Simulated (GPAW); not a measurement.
# Angle-resolved view of the (111) face of fcc Pt (6-atom slab), part 2 of 4

How far below the vacuum do the levels of the (111) face of fcc Pt (6-atom slab) lie, and where along the normal do they sit? Spin–orbit coupling is left out of the bands unless a step names it.

What experiments report for this system:
- Work function, clean Pt(111): 5.77 eV (clean metal surface, literature; Literature value cited from prior work). Quoted in “Low-Energy Electron Reflectivity of Graphene on Copper and other Substrates”, 2013, arxiv:1303.2904.
- Core-level shift, Pt 4f7/2 surface component relative to bulk, surface at lower binding energy (clean surface): 0.35 eV (XPS, 200 eV photons; sputtered, oxygen-treated and annealed single crystal; C 1s shows some adsorbed carbon, so the surface may not be perfectly clean). “Upgrade of the SPECIES beamline at the MAX IV Laboratory”, 2021, pmc:7941297.
- Core-level shift, Pt 4f7/2 surface component, magnitude of shift to lower binding energy relative to bulk: 0.41 eV (synchrotron XPS, 125 eV photons; clean Pt(111) single crystal, sharp 1x1 LEED). “Site-dependent charge transfer at the Pt(111)-ZnPc interface and the effect of iodine”, 2014, arxiv:1404.7832.

GPAW 26.7.0; DFT, PBEsol, PAW datasets of GPAW, plane waves, scalar-relativistic.

So far: The structure; The crystal that the slab is cut from.

### Step 3. Relaxation

System of this step: Pt. The cell holds 6 atoms: 6 Pt. Its edges and angles: a = 2.773 Å, b = 2.773 Å, c = 27.321 Å, α = 90.0°, β = 90.0°, γ = 60.0°. It derives from Pt. How the cell was made: stoichiometric; both faces alike. Regions: L1, 1 atom (1 Pt); L2, 1 atom (1 Pt); L3, 1 atom (1 Pt); mid, 1 atom (1 Pt); rest, 2 atoms (2 Pt). Vacuum lies along c.

The cut or typed positions aren't at rest, and spectra shift with geometry, so the relaxation comes first. 2 atoms are held to stand for the bulk.

run.py

```python
import json
import numpy as np
from ase import Atoms
from ase.parallel import paropen
from gpaw import GPAW, PW, FermiDirac, Mixer, MixerDif, setup_paths
from ase.constraints import FixAtoms
from ase.optimize import BFGS

setup_paths.insert(0, '.')
atoms = Atoms(['Pt', 'Pt', 'Pt', 'Pt', 'Pt', 'Pt'],
              cell=[[2.773131, 0.0, 0.0], [1.386566, 2.401602, 0.0], [0.0, 0.0, 27.321261]],
              scaled_positions=[[0.0, 0.0, 0.707188], [0.333333, 0.333333, 0.624313], [0.666667, 0.666667, 0.541438], [0.0, 0.0, 0.458562], [0.333333, 0.333333, 0.375687], [0.666667, 0.666667, 0.292812]],
              pbc=(True, True, True))
params = dict(mode=PW(420),
              xc='PBEsol',
              kpts={'size': (12, 12, 1), 'gamma': True},
              occupations=FermiDirac(0.05),
              nbands=-8,
              maxiter=200,
              txt='gs.txt',
              mixer=Mixer(0.05, 8, 80))
atoms.set_constraint(FixAtoms([2, 3]))
atoms.calc = calc = GPAW(**params)
opt = BFGS(atoms, trajectory='relax.traj', logfile='relax.log')
done = opt.run(fmax=0.03, steps=45)
atoms.get_potential_energy()
ef = calc.get_fermi_level()
nk, ns = len(calc.get_ibz_k_points()), calc.get_number_of_spins()
out = dict(free=atoms.get_potential_energy(force_consistent=True), ef=ef, nel=calc.get_number_of_electrons(), cell=atoms.cell[:], frac=atoms.get_scaled_positions(wrap=False),
           eig=[[calc.get_eigenvalues(k, s) for k in range(nk)] for s in range(ns)], forces=atoms.get_forces(apply_constraint=False), done=bool(done))
out['v'] = calc.get_electrostatic_potential().mean(axis=(0, 1))
with paropen('out.json', 'w') as f:
    json.dump(out, f, default=lambda a: a.tolist())
```

The run is started by

```console
$ gpaw-setup -f PBEsol Pt > setup.log
$ OMP_NUM_THREADS=1 mpirun -n 8 gpaw python run.py > run.log
```

Numbers of over 12 decimals in the logs are rounded to 6 here.

What it wrote:

```text
__  _  _
 | _ |_)|_||  |
 |__||  | ||/\| - 26.7.0

units:  Angstrom and eV
cores:  8
OpenMP: True

Versions:

Paths:

Git-hashes:

OMP_NUM_THREADS: 1

Environment variables:
  GPAW_CPUPY:          False
  GPAW_DEBUG:          False
  GPAW_MPI_BACKEND:    cgpaw
  GPAW_MPI_OPTIONS:    None
  GPAW_NO_C_EXTENSION: False
  GPAW_NO_GPU_MPI:     False
  GPAW_TRACE:          False
  GPAW_USE_GPUS:       False

Input parameters:
  mode=PW(ecut=420.0),
  kpts=MonkhorstPack(size=(12, 12, 1), gamma=True),
  maxiter=200,
  mixer=Pulay(name='pulay', nmaxold=8, beta=0.05, weight=80, sigma=0.015, g_ss=None),
  nbands=-8,
  occupations=Occupations(name='fermi-dirac', width=0.05, fixmagmom=False),
  xc=XC(name='PBEsol')

Diagonalizing LCAO Hamiltonian
Converting LCAO to pw mode

       Pt

           Pt

               Pt

       Pt

           Pt

               Pt

Atoms  # Å, Bohr magnetons
|   | symbol |        x |        y |         z |    initial magnetic moments |
|---|--------|----------|----------|-----------|-----------------------------|
| 0 |     Pt | 0.000000 | 0.000000 | 19.321268 | ( 0.0000,  0.0000,  0.0000) |
| 1 |     Pt | 1.386564 | 0.800533 | 17.057018 | ( 0.0000,  0.0000,  0.0000) |
| 2 |     Pt | 2.773133 | 1.601069 | 14.792769 | ( 0.0000,  0.0000,  0.0000) |
| 3 |     Pt | 0.000000 | 0.000000 | 12.528492 | ( 0.0000,  0.0000,  0.0000) |
| 4 |     Pt | 1.386564 | 0.800533 | 10.264243 | ( 0.0000,  0.0000,  0.0000) |
| 5 |     Pt | 2.773133 | 1.601069 |  7.999993 | ( 0.0000,  0.0000,  0.0000) |

Unit cell  # Å
| periodic |        x |        y |         z |   lengths |    angles |
|----------|----------|----------|-----------|-----------|-----------|
|      yes | 2.773131 | 0.000000 |  0.000000 |  2.773131 | 90.000000 |
|      yes | 1.386566 | 2.401602 |  0.000000 |  2.773131 | 90.000000 |
|      yes | 0.000000 | 0.000000 | 27.321261 | 27.321261 | 59.999992 |

Number of symmetries: 1
Symmetry operations  # r_c * U_cc + t_c -> r_c
|   | kind |            matrix            |
|---|------|------------------------------|
| 0 |  E   |  1, 0, 0,  0, 1, 0,  0, 0, 1 |

BZ-sampling:
  Number of BZ points: 144
  Number of IBZ points: 74

  Monkhorst-Pack size: [12, 12, 1]
  Monkhorst-Pack shift: [0.041667, 0.041667, 0.0]

K-points  # in reciprocal-cell coordinates
|     |                                coordinates |     weight |
|-----|--------------------------------------------|------------|
|   0 | ( -0.00000000,  -0.00000000,   0.00000000) | 0.00694444 |
|   1 | ( -0.00000000,   0.08333333,   0.00000000) | 0.01388889 |
|   2 | ( -0.00000000,   0.16666667,   0.00000000) | 0.01388889 |
|   3 | ( -0.00000000,   0.25000000,   0.00000000) | 0.01388889 |
|   4 | ( -0.00000000,   0.33333333,   0.00000000) | 0.01388889 |
|   5 | ( -0.00000000,   0.41666667,   0.00000000) | 0.01388889 |
|   6 | ( -0.00000000,   0.50000000,   0.00000000) | 0.00694444 |
|   7 | (  0.08333333,  -0.41666667,   0.00000000) | 0.01388889 |
|   8 | (  0.08333333,  -0.33333333,   0.00000000) | 0.01388889 |
|   9 | (  0.08333333,  -0.25000000,   0.00000000) | 0.01388889 |
| ... |                                            |            |
|  73 | (  0.50000000,   0.50000000,   0.00000000) | 0.00694444 |

Plane wave coefficients: 3607
Cutoff: 420.0 eV

Spin-components: 1 (collinear spins)
Bands:           56
Projectors:      36
Spin-degeneracy: 2
Datatype:        complex128

  Storage: CPU
  Wave functions: 239_158_528 bytes (29_894_816 per core)
  Projectors: 89_684_448 bytes (11_210_556 per core)

Parallelization:
  kpt:    8
  domain: 1
  band:   1

Density:
  Valence electrons: 96.0
  Components: 1
  Grid points: [ 14  14 135]
  Charge: 0.0  # |e|

Potential:
  Grid points: [ 14  14 135]

species:
  Pt:
    name:    Platinum
    Z:       78.0
    valence: 16
    core:    62
    charge:  0.0  # [|e|]
    compensation charges:
      type: gauss
      rc: 0.41  # [Å]
      lmax: 2
    cutoffs:
      filter: 2.26  # [Å]
      core: 2.26  # [Å]
    projectors
    | kind |    occ | energy [eV] | rcut [Å] |
    |------|--------|-------------|----------|
    |   6s |  1.000 |      -5.666 |    1.307 |
    |   5p |  6.000 |     -56.073 |    1.371 |
    |   6p |  0.000 |      -0.783 |    1.371 |
    |   5d |  9.000 |      -6.179 |    1.307 |
    |    s |        |      21.545 |    1.307 |
    |    d |        |      21.032 |    1.307 |

    Using partial waves for Pt as LCAO basis

Reference energy: -3001413.546007  # eV

eigensolver:
  PPCG
  Converge bands: occupied
  niter=2

density mixing:
  Pulay-Mixer
  Linear mixing parameters: 0.05
  Old densities: 8
  Fourier metric: weight=80, sigma=0.015

occupation numbers:
  Fermi-Dirac:
    width: 0.0500  # eV

poisson solver:
  ecut: 3360.0  # eV

xc functional:
  name: PBEsol with 2 nearest neighbor stencil

Initialization done in: 7.784 s

convergence criteria:
- Maximum [total energy] change in last 3 cyles: 0.0005 eV / valence electron
- Maximum integral of absolute [dens]ity change: 0.0001 electrons / valence electron
- Maximum integral of absolute [eigenst]ate change: 4e-08 eV^2 / valence electron
maximum number of iterations: 200

SCF iterations
|iter     |     time |      energy | eigst |  dens |
|---------|----------|-------------|-------|-------|
|iter:   1|       0s |  -45.157635 | +0.25 |       |
|iter:   2|       7s |  -45.050106 | -1.42 | -1.15 |
|iter:   3|      13s |  -44.289333 | -2.06 | -1.19 |
|iter:   4|      20s |  -43.477476 | -1.36 | -1.23 |
|iter:   5|      26s |  -42.377513 | -2.37 | -1.33 |
|iter:   6|      33s |  -42.256700 | -2.23 | -1.72 |
|iter:   7|      39s |  -42.271761 | -3.97 | -1.90 |
|iter:   8|      45s |  -42.231000c| -3.56 | -1.86 |
|iter:   9|      51s |  -42.189292 | -3.45 | -1.97 |
|iter:  10|      58s |  -42.170868 | -3.48 | -2.17 |
|iter:  11|      64s |  -42.166485c| -3.90 | -2.37 |
|iter:  12|      71s |  -42.163212c| -3.60 | -2.50 |
|iter:  13|      77s |  -42.163303c| -4.16 | -2.91 |
|iter:  14|      84s |  -42.163482c| -4.96 | -3.12 |
|iter:  15|      91s |  -42.163643c| -5.29 | -3.19 |
|iter:  16|      98s |  -42.163989c| -5.06 | -3.24 |
|iter:  17|     105s |  -42.164199c| -5.19 | -3.40 |
|iter:  18|     111s |  -42.164309c| -5.51 | -3.59 |
|iter:  19|     117s |  -42.164360c| -5.95 | -3.78 |
|iter:  20|     124s |  -42.164403c| -6.10 | -3.90 |
|iter:  21|     130s |  -42.164461c| -5.94 | -4.03c|
|iter:  22|     136s |  -42.164464c| -6.51 | -4.21c|
|iter:  23|     143s |  -42.164470c| -6.81 | -4.42c|
|iter:  24|     148s |  -42.164475c| -6.86 | -4.56c|
|iter:  25|     154s |  -42.164475c| -7.35 | -4.77c|
[...]
|---------|----------|-------------|-------|-------|
|iter:   1|     234s |  -42.276581 | -2.87 |       |
|iter:   2|     240s |  -42.800983 | -2.07 | -1.94 |
|iter:   3|     246s |  -42.174672 | -2.43 | -1.58 |
|iter:   4|     252s |  -42.171460 | -4.24 | -2.46 |
[...]
|iter:  12|     300s |  -42.167197c| -6.83 | -4.16c|
|iter:  13|     303s |  -42.167197c| -7.67c| -4.75c|

Converged in 13 steps
SCF loop duration: 75.089 s (5.776 s/step)
Energy contributions relative to reference atoms: (reference = -3001413.546007)

Energy contributions:
  Kinetic:         -62.696890
  Coulomb:          49.130264
  Zero:             -3.390393
  External:          0.000000
  Xc:              -25.165398
  Entropy:          -0.089561
  Spinorbit:         0.000000
  ----------------------------
  Free energy:     -42.211978
  Extrapolated:    -42.167197

dipole moment: (-18.963425, -0.002297, 0.002367)  # |e|*Ang

Fermi level: 2.967
Eigenvalues  # (at kpt = [-0.000, -0.000, 0.000])
| band index |      eig [eV] | occ [0-2] |
|------------|---------------|-----------|
[...]
|        ... |               |           |
[...]
No gap
No difference between direct/indirect transitions

Forces  # eV/Ang
|        x |        y |        z |
|----------|----------|----------|
| -0.00000 | -0.00000 | -0.01414 |  # Pt   0
|  0.00000 | -0.00001 | -0.05999 |  # Pt   1
| -0.00001 | -0.00001 | -0.04840 |  # Pt   2
|  0.00000 |  0.00000 |  0.04849 |  # Pt   3
[...]
Force computation time: 0.725  # s

[...]
Pt

               Pt

Atoms  # Å, Bohr magnetons
|   | symbol |         x |         y |         z |    initial magnetic moments |
|---|--------|-----------|-----------|-----------|-----------------------------|
[...]
| 4 |     Pt |  1.386565 |  0.800534 | 10.277527 | ( 0.0000,  0.0000,  0.0000) |
| 5 |     Pt |  2.773132 |  1.601069 |  7.996970 | ( 0.0000,  0.0000,  0.0000) |

Unit cell  # Å
| periodic |        x |        y |         z |   lengths |    angles |
|----------|----------|----------|-----------|-----------|-----------|
|      yes | 2.773131 | 0.000000 |  0.000000 |  2.773131 | 90.000000 |
|      yes | 1.386566 | 2.401602 |  0.000000 |  2.773131 | 90.000000 |
|      yes | 0.000000 | 0.000000 | 27.321261 | 27.321261 | 59.999992 |

Initialization done in: 1.173 s

convergence criteria:
- Maximum [total energy] change in last 3 cyles: 0.0005 eV / valence electron
- Maximum integral of absolute [dens]ity change: 0.0001 electrons / valence electron
- Maximum integral of absolute [eigenst]ate change: 4e-08 eV^2 / valence electron
maximum number of iterations: 200

SCF iterations
|iter     |     time |      energy | eigst |  dens |
|---------|----------|-------------|-------|-------|
|iter:   1|     312s |  -42.221132 | -3.24 |       |
|iter:   2|     318s |  -42.472863 | -2.40 | -2.11 |
|iter:   3|     324s |  -42.199940 | -2.74 | -1.71 |
|iter:   4|     330s |  -42.168317 | -4.24 | -2.11 |
[...]
|iter:   7|     348s |  -42.167546c| -5.73 | -3.41 |
|iter:   8|     354s |  -42.167521c| -5.42 | -3.56 |
|iter:   9|     361s |  -42.167495c| -6.52 | -3.85 |
|iter:  10|     368s |  -42.167528c| -7.13 | -4.03c|
|iter:  11|     372s |  -42.167512c| -7.53c| -4.29c|

Converged in 11 steps
SCF loop duration: 66.782 s (6.071 s/step)
Energy contributions relative to reference atoms: (reference = -3001413.546007)

Energy contributions:
  Kinetic:         -62.723594
  Coulomb:          49.152345
  Zero:             -3.390173
  External:          0.000000
  Xc:              -25.161382
  Entropy:          -0.089418
  Spinorbit:         0.000000
  ----------------------------
  Free energy:     -42.212221
  Extrapolated:    -42.167512

dipole moment: (-18.963753, -0.002817, 0.003135)  # |e|*Ang

Fermi level: 2.965
Eigenvalues  # (at kpt = [-0.000, -0.000, 0.000])
| band index |      eig [eV] | occ [0-2] |
|------------|---------------|-----------|
[...]
|        ... |               |           |
[...]
No gap
No difference between direct/indirect transitions

Forces  # eV/Ang
|        x |        y |        z |
|----------|----------|----------|
[...]
|  0.00000 |  0.00001 | -0.01681 |  # Pt   4
| -0.00001 |  0.00000 |  0.04297 |  # Pt   5

Force computation time: 0.710  # s

       Pt

           Pt

               Pt

       Pt

           Pt

               Pt

Atoms  # Å, Bohr magnetons
|   | symbol |         x |         y |         z |    initial magnetic moments |
|---|--------|-----------|-----------|-----------|-----------------------------|
| 0 |     Pt | -0.000000 | -0.000000 | 19.323703 | ( 0.0000,  0.0000,  0.0000) |
| 1 |     Pt |  1.386565 |  0.800533 | 17.044649 | ( 0.0000,  0.0000,  0.0000) |
| 2 |     Pt |  2.773133 |  1.601069 | 14.792769 | ( 0.0000,  0.0000,  0.0000) |
| 3 |     Pt |  0.000000 |  0.000000 | 12.528492 | ( 0.0000,  0.0000,  0.0000) |
| 4 |     Pt |  1.386565 |  0.800534 | 10.276618 | ( 0.0000,  0.0000,  0.0000) |
| 5 |     Pt |  2.773132 |  1.601069 |  7.997561 | ( 0.0000,  0.0000,  0.0000) |

Unit cell  # Å
| periodic |        x |        y |         z |   lengths |    angles |
|----------|----------|----------|-----------|-----------|-----------|
|      yes | 2.773131 | 0.000000 |  0.000000 |  2.773131 | 90.000000 |
|      yes | 1.386566 | 2.401602 |  0.000000 |  2.773131 | 90.000000 |
|      yes | 0.000000 | 0.000000 | 27.321261 | 27.321261 | 59.999992 |

Initialization done in: 1.263 s

convergence criteria:
- Maximum [total energy] change in last 3 cyles: 0.0005 eV / valence electron
- Maximum integral of absolute [dens]ity change: 0.0001 electrons / valence electron
- Maximum integral of absolute [eigenst]ate change: 4e-08 eV^2 / valence electron
maximum number of iterations: 200

SCF iterations
|iter     |     time |      energy | eigst |  dens |
|---------|----------|-------------|-------|-------|
|iter:   1|     380s |  -42.168734c| -4.51 |       |
|iter:   2|     387s |  -42.197984c| -3.78 | -2.80 |
|iter:   3|     393s |  -42.178671c| -4.08 | -2.18 |
|iter:   4|     399s |  -42.167563c| -4.53 | -2.39 |
|iter:   5|     406s |  -42.167528c| -6.39 | -3.77 |
|iter:   6|     413s |  -42.167526c| -6.86 | -3.91 |
|iter:   7|     418s |  -42.167530c| -6.15 | -4.03c|
|iter:   8|     424s |  -42.167512c| -7.68c| -4.27c|

Converged in 8 steps
SCF loop duration: 50.380 s (6.297 s/step)
Energy contributions relative to reference atoms: (reference = -3001413.546007)

Energy contributions:
  Kinetic:         -62.636968
  Coulomb:          49.080872
  Zero:             -3.390212
  External:          0.000000
  Xc:              -25.176468
  Entropy:          -0.089471
  Spinorbit:         0.000000
  ----------------------------
  Free energy:     -42.212247
  Extrapolated:    -42.167512

dipole moment: (-18.965025, -0.002982, -0.007280)  # |e|*Ang

Fermi level: 2.971
Eigenvalues  # (at kpt = [-0.000, -0.000, 0.000])
| band index |      eig [eV] | occ [0-2] |
|------------|---------------|-----------|
[...]
|        ... |               |           |
[...]
|         48 |         2.227 |     2.000 |
|         49 |         2.765 |     1.968 |
|         50 |         2.765 |     1.968 |
|         51 |         2.972 |     0.987 |
|         52 |         3.000 |     0.723 |
|         53 |         3.000 |     0.723 |
|         54 |         3.422 |     0.000 |
|         55 |         8.545 |     0.000 |

No gap
No difference between direct/indirect transitions

Forces  # eV/Ang
|        x |        y |        z |
|----------|----------|----------|
| -0.00000 | -0.00000 | -0.02596 |  # Pt   0
|  0.00000 | -0.00001 | -0.02244 |  # Pt   1
| -0.00001 | -0.00001 | -0.07588 |  # Pt   2
|  0.00000 |  0.00001 |  0.07561 |  # Pt   3
|  0.00000 |  0.00001 |  0.02127 |  # Pt   4
| -0.00001 |  0.00000 |  0.02509 |  # Pt   5

Force computation time: 0.633  # s
```

Elapsed: 7.4 min, on 8 MPI ranks of Intel Xeon Platinum 8259CL at 2.50GHz (Skylake/Cascade Lake), shared host.

The steps of the relaxation:

| step | energy less that of the first step (eV) | largest force (eV/Å) |
| --- | --- | --- |
| 1 | 0.0000 | 0.2029 |
| 2 | -0.0012 | 0.1408 |
| 3 | -0.0027 | 0.0600 |
| 4 | -0.0030 | 0.0430 |
| 5 | -0.0030 | 0.0260 |

The atoms that moved most (Å):

| atom | dx | dy | dz | length |
| --- | --- | --- | --- | --- |
| Pt5 | 0.000 | 0.000 | 0.012 | 0.012 |
| Pt2 | 0.000 | 0.000 | -0.012 | 0.012 |

The relaxed structure:

```xyz
6
Lattice="2.7731 0.0000 0.0000 1.3866 2.4016 0.0000 0.0000 0.0000 27.3213" Properties=species:S:1:pos:R:3
Pt    0.0000    0.0000   19.3237
Pt    1.3866    0.8005   17.0446
Pt    2.7731    1.6011   14.7928
Pt    0.0000    0.0000   12.5285
Pt    1.3866    0.8005   10.2766
Pt    2.7731    1.6011    7.9976
```

This step gave:

```yaml
free_energy: -42.21 eV
fermi_energy: 2.971 eV
work_function_upper_face: 5.823 eV
work_function_lower_face: 5.823 eV
```

The relaxation ends 0.5 meV an atom lower, with a reported largest force of 0.026 eV/Å.

[end of part 2 of 4]

[Logs are printed without paths, hosts, clocks, repeated set-up lines and the standing remarks that a program may print on its own settings, such as how far it seeks lower states.]

[Hosts, paths, dates, database ids (printed as entryN), source tags and the programs' standing remarks are cut or masked in the printed files.]

[Maps of the electrostatic potential energy from the unnamed code leave out the sawtooth potential of an applied field or a dipole correction, so their vacuum need not be flat; work functions include it.]
